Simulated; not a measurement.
**Charge state 0 of Br_N in GaN (F-43m)**

How does the lattice of GaN (F-43m) respond to Br_N at charge 0, and which states lie at the filling edge? The model is a cell of 54 host atoms with 1 N taken out and 1 Br put in.

Main program and level: unnamed code; plane-wave PAW DFT, r2SCAN; relaxation and single points of a defect supercell.

## Step 1: Starting point

The cell holds 54 atoms: 27 Ga, 26 N and 1 Br. Its edges and angles: a = 9.542 Å, b = 9.542 Å, c = 9.542 Å, α = 60.0°, β = 60.0°, γ = 60.0°. It derives from GaN (space group F-43m). Nearest the centre at fractional (0.417, 0.417, 0.417): Br28 at 0.00 Å, Ga29 at 1.95 Å, Ga45 at 1.95 Å, Ga33 at 1.95 Å, Ga27 at 1.95 Å, N46 at 3.18 Å, N34 at 3.18 Å, N16 at 3.18 Å.

Coordinates:

```xyz
54
Lattice="0.0000 6.7473 6.7473 6.7473 0.0000 6.7473 6.7473 6.7473 0.0000" Properties=species:S:1:pos:R:3 pbc="T T T"
Ga    0.0000    0.0000    0.0000
N     1.1245    1.1245    1.1245
Ga    2.2491    2.2491    0.0000
N     3.3736    3.3736    1.1245
Ga    4.4982    4.4982    0.0000
N     5.6227    5.6227    1.1245
Ga    2.2491    0.0000    2.2491
N     3.3736    1.1245    3.3736
Ga    4.4982    2.2491    2.2491
N     5.6227    3.3736    3.3736
Ga    6.7473    4.4982    2.2491
N     7.8718    5.6227    3.3736
Ga    4.4982    0.0000    4.4982
N     5.6227    1.1245    5.6227
Ga    6.7473    2.2491    4.4982
N     7.8718    3.3736    5.6227
Ga    8.9964    4.4982    4.4982
N    10.1209    5.6227    5.6227
Ga    0.0000    2.2491    2.2491
N     1.1245    3.3736    3.3736
Ga    2.2491    4.4982    2.2491
N     3.3736    5.6227    3.3736
Ga    4.4982    6.7473    2.2491
N     5.6227    7.8718    3.3736
Ga    2.2491    2.2491    4.4982
N     3.3736    3.3736    5.6227
Ga    4.4982    4.4982    4.4982
Br    5.6227    5.6227    5.6227
Ga    6.7473    6.7473    4.4982
N     7.8718    7.8718    5.6227
Ga    4.4982    2.2491    6.7473
N     5.6227    3.3736    7.8718
Ga    6.7473    4.4982    6.7473
N     7.8718    5.6227    7.8718
Ga    8.9964    6.7473    6.7473
N    10.1209    7.8718    7.8718
Ga    0.0000    4.4982    4.4982
N     1.1245    5.6227    5.6227
Ga    2.2491    6.7473    4.4982
N     3.3736    7.8718    5.6227
Ga    4.4982    8.9964    4.4982
N     5.6227   10.1209    5.6227
Ga    2.2491    4.4982    6.7473
N     3.3736    5.6227    7.8718
Ga    4.4982    6.7473    6.7473
N     5.6227    7.8718    7.8718
Ga    6.7473    8.9964    6.7473
N     7.8718   10.1209    7.8718
Ga    4.4982    4.4982    8.9964
N     5.6227    5.6227   10.1209
Ga    6.7473    6.7473    8.9964
N     7.8718    7.8718   10.1209
Ga    8.9964    8.9964    8.9964
N    10.1209   10.1209   10.1209
```

Screening for the image-charge correction: ε∞ = 6.00, ε0 = 10.56, computed on the host (DFPT, PBEsol, on the r2SCAN cell), and a cell off the functional's own equilibrium shifts the ionic part.

The cell's shortest repeat is 9.5 Å.

Spin is on, and the cell's moment is fixed at 2 μB.

## Step 2: Relaxing the atoms, r2SCAN

Random displacements of about 0.05 Å break the site symmetry at the start, so that the relaxation can reach a distorted minimum if there is one. Forces are taken on a 2×2×2 shifted mesh. The moment is locked at 2 μB to get this spin state; other moments, where tried, are runs of their own.

Input file q0_M2.relax/input.yaml:

```yaml
crystal:
  lattice:
    - [0.0, 6.74729083, 6.74729083]
    - [6.74729083, 0.0, 6.74729083]
    - [6.74729083, 6.74729083, 0.0]
  atoms:
    - { symbol: Ga, position: [0.0, 0.0, 0.0] }
    - { symbol: "N", position: [0.08333333, 0.08333333, 0.08333333] }
    - { symbol: Ga, position: [0.0, 0.0, 0.33333333] }
    - { symbol: "N", position: [0.08333333, 0.08333333, 0.41666667] }
    - { symbol: Ga, position: [0.0, 0.0, 0.66666667] }
    - { symbol: "N", position: [0.08333333, 0.08333333, 0.75] }
    - { symbol: Ga, position: [0.0, 0.33333333, 0.0] }
    - { symbol: "N", position: [0.08333333, 0.41666667, 0.08333333] }
    - { symbol: Ga, position: [0.0, 0.33333333, 0.33333333] }
    - { symbol: "N", position: [0.08333333, 0.41666667, 0.41666667] }
    - { symbol: Ga, position: [0.0, 0.33333333, 0.66666667] }
    - { symbol: "N", position: [0.08333333, 0.41666667, 0.75] }
    - { symbol: Ga, position: [0.0, 0.66666667, 0.0] }
    - { symbol: "N", position: [0.08333333, 0.75, 0.08333333] }
    - { symbol: Ga, position: [0.0, 0.66666667, 0.33333333] }
    - { symbol: "N", position: [0.08333333, 0.75, 0.41666667] }
    - { symbol: Ga, position: [0.0, 0.66666667, 0.66666667] }
    - { symbol: "N", position: [0.08333333, 0.75, 0.75] }
    - { symbol: Ga, position: [0.33333333, 0.0, 0.0] }
    - { symbol: "N", position: [0.41666667, 0.08333333, 0.08333333] }
    - { symbol: Ga, position: [0.33333333, 0.0, 0.33333333] }
    - { symbol: "N", position: [0.41666667, 0.08333333, 0.41666667] }
    - { symbol: Ga, position: [0.33333333, 0.0, 0.66666667] }
    - { symbol: "N", position: [0.41666667, 0.08333333, 0.75] }
    - { symbol: Ga, position: [0.33333333, 0.33333333, 0.0] }
    - { symbol: "N", position: [0.41666667, 0.41666667, 0.08333333] }
    - { symbol: Ga, position: [0.33333333, 0.33333333, 0.33333333] }
    - { symbol: Br, position: [0.41666667, 0.41666667, 0.41666667] }
    - { symbol: Ga, position: [0.33333333, 0.33333333, 0.66666667] }
    - { symbol: "N", position: [0.41666667, 0.41666667, 0.75] }
    - { symbol: Ga, position: [0.33333333, 0.66666667, 0.0] }
    - { symbol: "N", position: [0.41666667, 0.75, 0.08333333] }
    - { symbol: Ga, position: [0.33333333, 0.66666667, 0.33333333] }
    - { symbol: "N", position: [0.41666667, 0.75, 0.41666667] }
    - { symbol: Ga, position: [0.33333333, 0.66666667, 0.66666667] }
    - { symbol: "N", position: [0.41666667, 0.75, 0.75] }
    - { symbol: Ga, position: [0.66666667, 0.0, 0.0] }
    - { symbol: "N", position: [0.75, 0.08333333, 0.08333333] }
    - { symbol: Ga, position: [0.66666667, 0.0, 0.33333333] }
    - { symbol: "N", position: [0.75, 0.08333333, 0.41666667] }
    - { symbol: Ga, position: [0.66666667, 0.0, 0.66666667] }
    - { symbol: "N", position: [0.75, 0.08333333, 0.75] }
    - { symbol: Ga, position: [0.66666667, 0.33333333, 0.0] }
    - { symbol: "N", position: [0.75, 0.41666667, 0.08333333] }
    - { symbol: Ga, position: [0.66666667, 0.33333333, 0.33333333] }
    - { symbol: "N", position: [0.75, 0.41666667, 0.41666667] }
    - { symbol: Ga, position: [0.66666667, 0.33333333, 0.66666667] }
    - { symbol: "N", position: [0.75, 0.41666667, 0.75] }
    - { symbol: Ga, position: [0.66666667, 0.66666667, 0.0] }
    - { symbol: "N", position: [0.75, 0.75, 0.08333333] }
    - { symbol: Ga, position: [0.66666667, 0.66666667, 0.33333333] }
    - { symbol: "N", position: [0.75, 0.75, 0.41666667] }
    - { symbol: Ga, position: [0.66666667, 0.66666667, 0.66666667] }
    - { symbol: "N", position: [0.75, 0.75, 0.75] }
  host:
    repeats: [3, 3, 3]
    atoms:
      - { symbol: Ga, position: [0.0, 0.0, 0.0] }
      - { symbol: "N", position: [0.25, 0.25, 0.25] }
basis:
  ecutwfc: 500
  xc_grid: 2
hamiltonian:
  xc: r2scan
  pseudopotentials: { kind: paw, paw: { folder: soft_1 } }
kpoints:
  mp_grid: { grid: [2, 2, 2], shift: [0.5, 0.5, 0.5] }
magnetization:
  spin_polarized: true
  initial_magnetization: 2
  spin_locking: { lock_magnetization: hard }
scf:
  occupations: { method: fixed }
  max_iter: 60
output:
  forces: true
  charged_corrections:
    epsilon: 6.0
    static_epsilon: 10.56
    defect_position: [0.416667, 0.416667, 0.416667]
relax:
  f_tol: 0.02
  max_steps: 80
  random_displacement: { amplitude: 0.05, seed: 2619 }
checkpoint:
  write: "../q0_M2.relax.run"
  compress: false
  write_wavefunctions: true
  write_every: 100000
```

On the command line:

```bash
dft run input.yaml --threads 4 --pin off --max-ram 15073MiB --backend cpu --events-out ev --progress --plain --runs-dir out
```

Numbers of over 12 decimals in the logs are rounded to 6 here.

Log:

```text
[... repeated set-up lines and file paths are left out, and long positions are rounded to six places ...]
Warning: This run holds its total moment fixed (magnetization.spin_locking.lock_magnetization: hard) and mixes its density by anderson or broyden (scf.mixing.algorithm, typed or taken by auto). [...]
Engine: dft, aarch64-unknown-linux-gnu
Pseudopotentials: kind: paw
Pseudopotential: Ga, paw, valence charge 13, recommended cutoff 500 eV (meta_gga), soft_1/Ga.paw
Pseudopotential: N, paw, valence charge 5, recommended cutoff 500 eV (meta_gga), soft_1/N.paw
Pseudopotential: Br, paw, valence charge 7, recommended cutoff 500 eV (meta_gga), soft_1/Br.paw
Functional definition: r2SCAN
  parameter k0 = 0.174
  parameter k1 = 0.065
  parameter a1 = 4.9479
  exchange = r2scan_x(k0 = k0, k1 = k1, a1 = a1)
  correlation = r2scan_c
Crystal: 54 atoms, lattice volume = 614.353 Å³
Basis set: ecut = 500 eV, 15593 PW (Γ), exchange–correlation on 144×144×144 points (8 copies of the dense FFT grid, shifted against one another)
Bands: 299, of which v1, the nominal top of the filled ones, is band 244 counted from 1 (243 counted from 0)
Symmetry: 1 space group operations
k-points: 4 of 8 (time reversal used)
Non-local potential: Ga, projectors of the file, l = 0: 2, l = 1: 2, l = 2: 3, l = 3: 1
Non-local potential: N, projectors of the file, l = 0: 2, l = 1: 2, l = 2: 1
Non-local potential: Br, projectors of the file, l = 0: 2, l = 1: 2, l = 2: 2
PAW form: soft (Blöchl's): semilocal exchange-correlation on the pseudo side does not see the compensation charge
PAW frozen core: Ga, regenerated for the run's functional (the file was generated under x = pbe(κ = 0.804, μ = 0.219515), c = pbe(β = 0.066725))
PAW frozen core: N, regenerated for the run's functional (the file was generated under x = pbe(κ = 0.804, μ = 0.219515), c = pbe(β = 0.066725))
PAW frozen core: Br, regenerated for the run's functional (the file was generated under x = pbe(κ = 0.804, μ = 0.219515), c = pbe(β = 0.066725))
PAW one-centre angular grid: Ga, 590 points (default); XC on 160 Gauss nodes
PAW one-centre angular grid: N, 302 points (default); XC on 160 Gauss nodes
PAW one-centre angular grid: Br, 302 points (default); XC on 160 Gauss nodes
Initial density: superposition of atomic densities (chi_scale 0.1, normalization cell, long waves kept (reshape's long-wave potential 0.03 eV rms))
Starting moments: Σ|m| = 2 μB on 54 of 54 sites
Initial wavefunctions: pseudopotential atomic-orbital guess
Functional: x = r2scan, c = r2scan; τ floored in thin density (d = 2e-4 eV/Å³)
SCF iter   1: F=—  HF=-115167.271925 eV  |F-HF|=—  |Δ(HF+E_count)|=         —  Δρ=6.06e-2 (↑5.62e-2 ↓6.06e-2)  dr2=8.04e1  dr2_τ=2.00e0  dr2_m=1.03e-1  M=2.000 μB ∫|m|=2.072 μB  β_m=1.20  ethr=3.10e-3  ⟨swp⟩=4.0  Hψ=6376  notcnv=0  defer=415
preconditioner: auto → Resta (q_TF=auto, 2.626 Å⁻¹)  ε∞=4.4  [insulator: Δε(μ)=0.222 eV  Ē_g=17.978 eV  n_scr=168 (ndim 8)  ℏωp=33.1 eV  f_vac=0.000  ε∞_Penn≈4.4]
spin=Collinear: Resta preconditioning applied to the charge; magnetization (m = ρ↑ − ρ↓) channel mixes plain (no charge-response kernel on spin).
SCF iter   2: F=—  HF=-115154.164268 eV  |F-HF|=—  |Δ(HF+E_count)|=    1.31e1  Δρ=3.69e-2 (↑3.69e-2 ↓3.60e-2)  dr2=2.67e1  dr2_τ=1.18e-1  dr2_m=1.78e-2  M=2.000 μB ∫|m|=2.056 μB  β_m=1.20  ethr=3.10e-3  ⟨swp⟩=2.6  Hψ=3926  notcnv=0  defer=412  κ⁻¹=1.0e0(r=1)
SCF iter   3: F=—  HF=-115151.535110 eV  |F-HF|=—  |Δ(HF+E_count)|=    2.63e0  Δρ=1.80e-2 (↑1.64e-2 ↓1.80e-2)  dr2=4.07e0  dr2_τ=2.49e-2  dr2_m=1.36e-2  M=2.000 μB ∫|m|=2.045 μB  β_m=1.20  ethr=3.10e-3  ⟨swp⟩=3.0  Hψ=3307  notcnv=0  defer=418  κ⁻¹=7.4e-2(r=2)
SCF iter   4: F=—  HF=-115151.407673 eV  |F-HF|=—  |Δ(HF+E_count)|=   1.27e-1  Δρ=1.06e-2 (↑1.06e-2 ↓9.62e-3)  dr2=1.46e0  dr2_τ=1.32e-2  dr2_m=8.77e-3  M=2.000 μB ∫|m|=2.044 μB  β_m=1.20  ethr=8.34e-4  ⟨swp⟩=2.5  Hψ=2589  notcnv=0  defer=420  κ⁻¹=1.1e-2(r=3)
SCF iter   5: F=—  HF=-115151.310453 eV  |F-HF|=—  |Δ(HF+E_count)|=   9.72e-2  Δρ=3.68e-3 (↑3.13e-3 ↓3.68e-3)  dr2=2.74e-1  dr2_τ=1.47e-3  dr2_m=6.22e-3  M=2.000 μB ∫|m|=2.048 μB  β_m=1.20  ethr=3.00e-4  ⟨swp⟩=2.8  Hψ=4048  notcnv=0  defer=424  κ⁻¹=4.6e-3(r=4)
SCF iter   6: F=—  HF=-115151.340075 eV  |F-HF|=—  |Δ(HF+E_count)|=   2.96e-2  Δρ=1.75e-3 (↑1.57e-3 ↓1.75e-3)  dr2=4.18e-2  dr2_τ=2.60e-4  dr2_m=1.08e-3  M=2.000 μB ∫|m|=2.052 μB  β_m=1.20  ethr=5.61e-5  ⟨swp⟩=3.0  Hψ=3320  notcnv=0  defer=424  κ⁻¹=1.4e-3(r=5)
SCF iter   7: F=—  HF=-115151.358028 eV  |F-HF|=—  |Δ(HF+E_count)|=   1.80e-2  Δρ=1.25e-3 (↑1.25e-3 ↓1.23e-3)  dr2=1.81e-2  dr2_τ=1.11e-4  dr2_m=8.80e-5  M=2.000 μB ∫|m|=2.046 μB  β_m=1.20  ethr=8.57e-6  ⟨swp⟩=2.8  Hψ=3966  notcnv=0  defer=424  κ⁻¹=1.4e-4(r=6)
SCF iter   8: F=—  HF=-115151.368678 eV  |F-HF|=—  |Δ(HF+E_count)|=   1.06e-2  Δρ=5.86e-4 (↑5.86e-4 ↓5.44e-4)  dr2=4.19e-3  dr2_τ=2.21e-5  dr2_m=5.62e-5  M=2.000 μB ∫|m|=2.045 μB  β_m=1.20  ethr=3.71e-6  ⟨swp⟩=2.6  Hψ=4039  notcnv=0  defer=424  κ⁻¹=4.6e-5(r=7)
SCF iter   9: F=—  HF=-115151.369866 eV  |F-HF|=—  |Δ(HF+E_count)|=   1.19e-3  Δρ=2.30e-4 (↑2.30e-4 ↓1.95e-4)  dr2=9.64e-4  dr2_τ=5.75e-6  dr2_m=4.13e-5  M=2.000 μB ∫|m|=2.045 μB  β_m=1.20  ethr=8.59e-7  ⟨swp⟩=2.0  Hψ=4314  notcnv=0  defer=424  κ⁻¹=1.7e-5(r=8)
[...]
relax step  10: F+E_penalty+E_count = -115163.08543378 eV  Δ(F+E_penalty+E_count) = -6.330e-2 eV  max|allowed force component| = 1.694e-1 eV/Å  Δτ_max = 0.0492 Å  (12 SCF iters, accepted)
relax step  11: F+E_penalty+E_count = -115163.09583965 eV  Δ(F+E_penalty+E_count) = -1.041e-2 eV  max|allowed force component| = 1.116e-1 eV/Å  Δτ_max = 0.0428 Å  (8 SCF iters, dr2 threshold 6.04e-6 eV, accepted)
relax step  12: F+E_penalty+E_count = -115163.09265325 eV  Δ(F+E_penalty+E_count) = +3.186e-3 eV  max|allowed force component| = 1.854e-1 eV/Å  Δτ_max = 0.0191 Å  (8 SCF iters, dr2 threshold 2.62e-6 eV, rejected (line search))
relax step  13: F+E_penalty+E_count = -115163.09945802 eV  Δ(F+E_penalty+E_count) = -3.618e-3 eV  max|allowed force component| = 2.199e-2 eV/Å  Δτ_max = 0.0093 Å  (10 SCF iters, accepted)
[...]
relax step  14: F+E_penalty+E_count = -115163.09968607 eV  Δ(F+E_penalty+E_count) = -2.280e-4 eV  max|allowed force component| = 1.049e-2 eV/Å  Δτ_max = 0.0041 Å  (7 SCF iters, accepted)
NSCF: frozen V_eff on 4 k-points
the band table was solved once a step of the walk had ended and its energy, with any forces and stress, was formed, with the checks that follow a solve (9375 applications of the Hamiltonian). They found nothing against the state; [...]
iter 1 solved again at ethr=8.64e-12 eV; its pass at ethr=3.10e-3 eV (dr2=4.21e-8 eV) is discarded
SCF iter   1: F=—  HF=-115163.099686 eV  |F-HF|=—  |Δ(HF+E_count)|=         —  Δρ=1.40e-6 (↑1.40e-6 ↓1.27e-6)  dr2=4.21e-8  dr2_τ=2.16e-10  dr2_m=4.78e-10  M=2.000 μB ∫|m|=2.151 μB  β_m=1.20  ethr=8.64e-12  ⟨swp⟩=1.0  Hψ=6640  notcnv=0
SCF iter   2: F=-115163.099686 eV  HF=-115163.099686 eV  |F-HF|=7.22e-9  |Δ(HF+E_count)|=   6.85e-9  Δρ=9.42e-7 (↑9.02e-7 ↓9.42e-7)  dr2=2.13e-8  dr2_τ=8.44e-11  dr2_m=2.52e-11  M=2.000 μB ∫|m|=2.151 μB  ethr=8.62e-12  ⟨swp⟩=2.5  Hψ=4384  notcnv=0
SCF 15 converged in 2 iterations: F = -115163.099686 eV  dr2 = 2.13e-8
NSCF: frozen V_eff on 4 k-points
the band table was solved once a step of the walk had ended and its energy, with any forces and stress, was formed, with the checks that follow a solve (7079 applications of the Hamiltonian). They found nothing against the state; [...]
SCF converged after 2 iterations
Stability not checked: this state was not tested for a lower state beside it, because the mixer in use, unlike msr1, does not test its closes by its own steps (another_mixer; see scf.mixing.algorithm and scf.lower_state_search)
Magnetization: 2.0000 μB (245.0000 up, 243.0000 down)
Absolute magnetization: 2.1620 μB (∫|ρ↑−ρ↓|, with the PAW one-centre terms)
Spin contamination: 0.0070 ħ² per cell (⟨S²⟩ above its minimum at these occupations)
Per-site moments (μB) at R_I (Å): [(0.00177866, 0.797481), (0.041966, 0.795790), (0.00413894, 0.791704), [... 51 left out ...]
Free energy (F): -115163.099686 eV
Harris-Foulkes:  -115163.099686 eV  (|F-HF|=7.22e-9)
Internal energy: -115163.099686 eV  (E = F + TS)
E sigma→0 (E₀):  -115163.099686 eV
Fermi energy:    12.672862 (↑ 12.846867, ↓ 9.644312) eV
--- Per-component energies (eV) ---
  E_band       = -278.628715
  E_kinetic    = 6527.918486
  E_local      = -38566.881314  (includes V_loc(G=0)·N_el)
  E_nonlocal   = -1414.409286
  E_hartree    = 24491.138586
  E_xc         = -3265.689420
  E_vxc        = -3834.649733  (∫ρ·V_xc dr)
  E_paw        = -60020.344306  (= ΣΔE_a)
  E_vpaw       = -12180.721203  (= ΣTr[D̂ρ^β])
  E_aug_tail   = 0.000618  (compensation charges beyond the density's cutoff)
  E_vtau       = 207.836279  (kinetic-family band-sum trace: ∫τ·v_τ [+ j·A + Jᵃ·Aᵃ] dr)
  E_ewald      = -42896.273410
  E_core_change = -18.559642  (= ΣΔE_core)
  E_smearing   = -0.000000  (= −TS)
  E_closure    = 0.000000  (closes the sum)
  Σ components = -115163.099686   (vs F -115163.099686, Δ=0.00e0)
--- Forces (eV/Å), atoms counted from 1 ---
  atom   1  Ga    -0.00061339     0.00002388    -0.00021169
  atom   2  N      0.00232838     0.00158337    -0.00296870
  [... 9 atoms left out ...]
  atom  12  N     -0.00231122    -0.00013636     0.00339237
  [... 3 atoms left out ...]
  atom  16  N     -0.00081389     0.00543860    -0.00076298
  [... 10 atoms left out ...]
  atom  27  Ga     0.00125096     0.00014023     0.00182277
  atom  28  Br     0.01051714     0.00323646    -0.00489098
  atom  29  Ga     0.00111908    -0.00032010     0.00143589
  atom  30  N     -0.00262302    -0.00272656    -0.00113807
  [... 2 atoms left out ...]
  atom  33  Ga     0.00575433    -0.00152278     0.00078123
  atom  34  N     -0.00025920    -0.00061778    -0.00175149
  [... 10 atoms left out ...]
  atom  45  Ga    -0.00042395     0.00452006     0.00325927
  atom  46  N     -0.00089052    -0.00001332    -0.00042721
  [... 8 atoms left out ...]
  max |Σ_I F_I| component: 3.87e-3 eV/Å
--- Band table (eV; the first three rows and the last of 8) ---
  k-point 0 ↑: bands = ["-7.6661", "-6.9929", "-6.6553", "-6.5681", [... 291 left out ...] "19.4044", "19.8044", "19.8637", "20.0996"]
  k-point 1 ↑: bands = ["-7.6353", "-6.8952", "-6.7503", "-6.6252", [... 291 left out ...] "19.2374", "19.4717", "19.5422", "19.6098"]
  [... further k-points left out ...]
--- Relaxed structure (14 steps of the walk, 11 accepted, 0 SCFs on fresh bases) ---
  F+E_penalty+E_count = -115163.09968607 eV   max|allowed force component| = 1.049e-2 eV/Å
  atoms:
    - { symbol: Ga, position: [-0.000412, 0.000267, -0.001079] }
    - { symbol: N, position: [0.079958, 0.080631, 0.086278] }
    [... 9 atoms left out ...]
    - { symbol: N, position: [0.073934, 0.423147, 0.748460] }
    [... 3 atoms left out ...]
    - { symbol: N, position: [0.080283, 0.752999, 0.416234] }
    [... 10 atoms left out ...]
    - { symbol: Ga, position: [0.307145, 0.307819, 0.303630] }
    - { symbol: Br, position: [0.408301, 0.408874, 0.424072] }
    - { symbol: Ga, position: [0.307242, 0.307911, 0.746924] }
    - { symbol: N, position: [0.422025, 0.422698, 0.749285] }
    [... 2 atoms left out ...]
    - { symbol: Ga, position: [0.318866, 0.715040, 0.315921] }
    - { symbol: N, position: [0.417318, 0.754407, 0.415954] }
    [... 10 atoms left out ...]
    - { symbol: Ga, position: [0.714407, 0.319515, 0.315914] }
    - { symbol: N, position: [0.753741, 0.417977, 0.415959] }
    [... 8 atoms left out ...]
```

Wall time 35 min (4 threads of Arm Neoverse V1, shared host); peak memory 6.1 GiB; 2.2 h of CPU time.

Step by step:

```csv
step,energy less that of the first step (eV),largest force component (eV/Å)
1,0.0000,9.1388
2,-7.4552,4.0469
3,-10.8524,1.3157
4,-11.3939,0.3602
5,-11.4510,0.3758
6,-11.5253,0.4428
7,-11.2302,1.1874
8,-11.6519,0.3693
9,-11.6311,0.4912
10,-11.7152,0.1694
11,-11.7256,0.1116
12,-11.7224,0.1854
13,-11.7292,0.0220
14,-11.7295,0.0105
```

Relaxation steps 7, 9, 12 were tried and not accepted.

The atoms that moved most (Å, from the sites as typed, ahead of the random displacement, the mean shift of all atoms taken out):

| atom | dx | dy | dz | length |
| --- | --- | --- | --- | --- |
| Ga27 | -0.372 | -0.372 | -0.351 | 0.632 |
| Ga29 | 0.371 | 0.371 | -0.349 | 0.630 |
| Ga45 | -0.210 | 0.210 | 0.227 | 0.374 |
| Ga33 | 0.210 | -0.210 | 0.227 | 0.374 |
| Br28 | -0.002 | -0.001 | -0.111 | 0.111 |
| N30 | 0.037 | 0.037 | 0.075 | 0.091 |
| N26 | -0.037 | -0.037 | 0.074 | 0.091 |
| N10 | 0.069 | -0.034 | -0.021 | 0.080 |

The largest force component ends at 0.0105 eV/Å, within the tolerance of 0.02 eV/Å. The energy fell by 11.73 eV, counted from the randomly displaced start.

Neighbours of Br28 at the end:

```
atom  distance (Å)
Ga45         2.387
Ga33         2.388
Ga27         2.516
Ga29         2.518
 N22         3.142
 N10         3.143
 N24         3.144
 N12         3.145
```

(Continued in part 2 of 2.)

[Logs are printed without paths, hosts, clocks, repeated set-up lines and the standing remarks that a program may print on its own settings, such as how far it seeks lower states.]

[Hosts, paths, dates, database ids (printed as entryN), source tags and the programs' standing remarks are cut or masked in the printed files.]

[A defect's name tells the site on which it was built; relaxed atoms can leave that site.]

[For some hosts the program warned that the k-mesh of the response run may be too coarse for force constants and the static dielectric constant; such warnings are not shown here.]
